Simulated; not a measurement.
# The false plateau in GW convergence: Bi2Te3 (Tellurobismuthite), part 2 of 2

Can the band sum of G0W0 be converged at a fixed screening cutoff? A test on Bi2Te3 (Tellurobismuthite).

G0W0 on PBE, plane waves, PAW; PAW set soft_1. Known limits of the many-body steps: not at the basis limit; model gap, bands may invert with spin-orbit coupling; mesh may overstate the screening; no spin-orbit coupling.

So far. Step 7 (706 empty bands, screening to 150 eV): The G0W0 gap on the mesh is 0.501 eV.

## 8. 1254 empty bands, screening to 220 eV

The input, input.yaml:

```yaml
crystal:
  lattice:
    - [2.193, 1.2661291403, 10.1656666667]
    - [-2.193, 1.2661291403, 10.1656666667]
    - [0.0, -2.5322582807, 10.1656666667]
  atoms:
    - { symbol: Bi, position: [0.4, 0.4, 0.4] }
    - { symbol: Bi, position: [0.6, 0.6, 0.6] }
    - { symbol: Te, position: [0.0, 0.0, 0.0] }
    - { symbol: Te, position: [0.2095, 0.2095, 0.2095] }
    - { symbol: Te, position: [0.7905, 0.7905, 0.7905] }
kpoints:
  mp_grid: { grid: [4, 4, 4] }
hamiltonian:
  xc: pbe
  pseudopotentials: { kind: paw, paw: { folder: soft_1 } }
scf:
  occupations: { method: fixed }
gw:
  n_empty_bands: 1254
  ecut_chi: 220
  qp_bands: [v2, c2]
  qp_kpoints: band_edges
  screening: { model: contour_deformation }
```

Launch:

```console
dft run input.yaml --threads 2 --pin off --max-ram 92160MiB --backend cuda --events-out ev --progress --plain --runs-dir out --devices 1 --max-vram 13GiB
```

Numbers of over 12 decimals in the logs are rounded to 6 here.

The log of the run:

```text
GPUs: using 1 of 1 available (devices: 1).
[...]
GPU FFT provider: cuFFT
GPU libraries: cuBLAS 13.8.2, cuFFT 12.4.0, cuSOLVER 12.3.4
Crystal: 5 atoms, lattice volume = 169.357 Å³
Basis set: ecut = 420 eV, 3345 PW (Γ)
Bands: 47, of which v1, the nominal top of the filled ones, is band 39 counted from 1 (38 counted from 0)
Symmetry: 12 space group operations
[...]
k-points: 13 of 64
[...]
2    41     10.3783    -9.9731    -3.1582   -12.9154  0.7567    10.1631    10.1624  root
[...]
12    38      8.1646   -15.2925     1.1596   -13.6259  0.7277     7.6476     7.6576  root
    12    39      8.8790   -14.5539     0.1097   -14.0207  0.7477     8.4472     8.4556  root
    12    40     10.1642   -10.2117    -3.2733   -13.2288  0.7494     9.9090     9.9079  root
    12    41     10.4551   -10.2371    -3.3186   -13.3324  0.7444    10.2323    10.2318  root
[key lines of the parts left out:]
SCF converged after 8 iterations
Free energy (F): -45739.768295 eV
Fermi energy:    9.316916 eV
```

The job ended after 3.6 min (1 × NVIDIA H100 80GB HBM3 (shared by 6 runs) with 2 threads of AMD EPYC 7R13 (Zen 3), shared host; peak memory 5.3 GiB).

The G0W0 gap on the mesh is 0.519 eV.

## 9. 384 empty bands, screening to 300 eV

Changes to input.yaml since step 8:

```diff
@@ -19,4 +19,4 @@
 gw:
-  n_empty_bands: 1254
-  ecut_chi: 220
+  n_empty_bands: 384
+  ecut_chi: 300
   qp_bands: [v2, c2]
```

The log of the run:

```text
GPUs: using 1 of 1 available (devices: 1).
[...]
GPU FFT provider: cuFFT
GPU libraries: cuBLAS 13.8.2, cuFFT 12.4.0, cuSOLVER 12.3.4
Crystal: 5 atoms, lattice volume = 169.357 Å³
Basis set: ecut = 420 eV, 3345 PW (Γ)
Bands: 47, of which v1, the nominal top of the filled ones, is band 39 counted from 1 (38 counted from 0)
Symmetry: 12 space group operations
[...]
k-points: 13 of 64
[...]
5    38      7.5400   -14.3979     1.2433   -12.8404  0.7321     7.2180     7.2258  root
[...]
12    38      8.1646   -15.2925     1.3299   -13.6259  0.7279     7.8186     7.8279  root
    12    39      8.8790   -14.5539     0.3059   -14.0207  0.7483     8.6517     8.6518  root
    12    40     10.1642   -10.2117    -3.0847   -13.2288  0.7495    10.0965    10.0964  root
    12    41     10.4551   -10.2371    -3.1467   -13.3324  0.7441    10.4035    10.4036  root
[key lines of the parts left out:]
SCF converged after 8 iterations
Free energy (F): -45739.768295 eV
Fermi energy:    9.316916 eV
```

Run time: 88 s. Hardware: 1 × NVIDIA H100 80GB HBM3 (shared by 6 runs) with 2 threads; peak memory 9.3 GiB; 2.3 min of CPU time.

The G0W0 gap on the mesh is 0.497 eV.

## 10. 1998 empty bands, screening to 300 eV

Changes to input.yaml since step 9:

```diff
@@ -19,3 +19,3 @@
 gw:
-  n_empty_bands: 384
+  n_empty_bands: 1998
   ecut_chi: 300
```

The log of the run:

```text
GPUs: using 1 of 1 available (devices: 1).
[...]
GPU FFT provider: cuFFT
GPU libraries: cuBLAS 13.8.2, cuFFT 12.4.0, cuSOLVER 12.3.4
Crystal: 5 atoms, lattice volume = 169.357 Å³
Basis set: ecut = 420 eV, 3345 PW (Γ)
Bands: 47, of which v1, the nominal top of the filled ones, is band 39 counted from 1 (38 counted from 0)
Symmetry: 12 space group operations
[...]
k-points: 13 of 64
[...]
2    41     10.3783    -9.9731    -3.1814   -12.9154  0.7569    10.1401    10.1393  root
[...]
12    38      8.1646   -15.2925     1.1350   -13.6259  0.7275     7.6223     7.6329  root
    12    39      8.8790   -14.5539     0.0759   -14.0207  0.7477     8.4128     8.4217  root
    12    40     10.1642   -10.2117    -3.3035   -13.2288  0.7490     9.8793     9.8778  root
    12    41     10.4551   -10.2371    -3.3431   -13.3324  0.7437    10.2084    10.2072  root
[key lines of the parts left out:]
SCF converged after 8 iterations
Free energy (F): -45739.768295 eV
Fermi energy:    9.316916 eV
```

It took 7 min on 1 × NVIDIA H100 80GB HBM3 (shared by 6 runs) with 2 threads; peak memory 11 GiB; 13 min of CPU time.

The G0W0 gap on the mesh is 0.522 eV.

## 11. The grid

Start PBE, 4×4×4 mesh. Times are wall times on 1 × NVIDIA H100 80GB HBM3 (shared by 6 runs) with 2 threads of AMD EPYC 7R13 (Zen 3), shared host, good to a factor of about two.

| cutoff (eV) | plane waves at q = 0 | bands summed | gap (eV) | Σc valence (eV) | Σc conduction (eV) | time |
| --- | --- | --- | --- | --- | --- | --- |
| 50 | 143 | 174 | 0.405 | 0.48 | -2.49 | 34 s |
| 50 | 143 | 745 | 0.408 | 0.22 | -2.74 | 44 s |
| 100 | 389 | 423 | 0.477 | 0.07 | -2.83 | 56 s |
| 100 | 389 | 2037 | 0.482 | -0.06 | -2.95 | 8.2 min |
| 150 | 729 | 174 | 0.466 | 0.39 | -2.51 | 39 s |
| 150 | 729 | 745 | 0.501 | -0.08 | -2.96 | 1.7 min |
| 220 | 1255 | 1293 | 0.519 | -0.18 | -3.03 | 3.6 min |
| 300 | 1991 | 423 | 0.497 | 0.03 | -2.85 | 88 s |
| 300 | 1991 | 2037 | 0.522 | -0.22 | -3.07 | 7 min |

## 12. What came out

| Item | Value |
| --- | --- |
| 174 bands, 50 eV | 0.405 eV |
| 745 bands, 50 eV | 0.408 eV |
| 423 bands, 100 eV | 0.477 eV |
| 2037 bands, 100 eV | 0.482 eV |
| 174 bands, 150 eV | 0.466 eV |
| 745 bands, 150 eV | 0.501 eV |
| 1293 bands, 220 eV | 0.519 eV |
| 423 bands, 300 eV | 0.497 eV |
| 2037 bands, 300 eV | 0.522 eV |
| estimated limit along the diagonal | 0.53 eV |
| mesh and start | 4×4×4, PBE |

**Reading.** At 50 eV, going from 174 to 745 bands moves the gap by +0.003 eV. At 100 eV, going from 423 to 2037 bands moves the gap by +0.005 eV. At 150 eV, going from 174 to 745 bands moves the gap by +0.03 eV. At 300 eV, going from 423 to 2037 bands moves the gap by +0.03 eV. At 174 bands, raising the cutoff from 50 to 150 eV moves it by +0.06 eV. At 745 bands, raising the cutoff from 50 to 150 eV moves it by +0.09 eV. At 423 bands, raising the cutoff from 100 to 300 eV moves it by +0.02 eV. At 2037 bands, raising the cutoff from 100 to 300 eV moves it by +0.04 eV. Along the diagonal, where both rise together, the two highest rungs point to 0.53 eV. Gaps are over the mesh's points; an edge off the mesh would be missed. A low cutoff hides what high bands add, so a band series at one cutoff can look settled before the gap is. Where an edge is built on 6p states of lead, bismuth or thallium, scalar-relativistic gaps usually stand too wide, by a few tenths to over one eV. With atoms this heavy and so narrow a gap, spin-orbit coupling can invert the bands. These scalar-relativistic gaps are then model values, not to be set against experiment, and a spin-orbit change taken from DFT can't simply be added. The RPA ε∞ on this mesh reaches over 25; with a narrow direct gap a coarse mesh can overstate it, and the correction is then too small.

[Paths, hosts, dates, memory and timing lines, banners, echoed tables and standing remarks are left out of the program output.]

[Logs are printed without paths, hosts, clocks, repeated set-up lines and the standing remarks that a program may print on its own settings, such as how far it seeks lower states.]

[Runs of the session that timed out or met a known fault of the program may be left out.]

[Cells called generated may have been cut or substituted from an entry of the Crystallography Open Database or the Materials Project.]

[Hosts, paths, dates, database ids (printed as entryN), source tags and the programs' standing remarks are cut or masked in the printed files.]
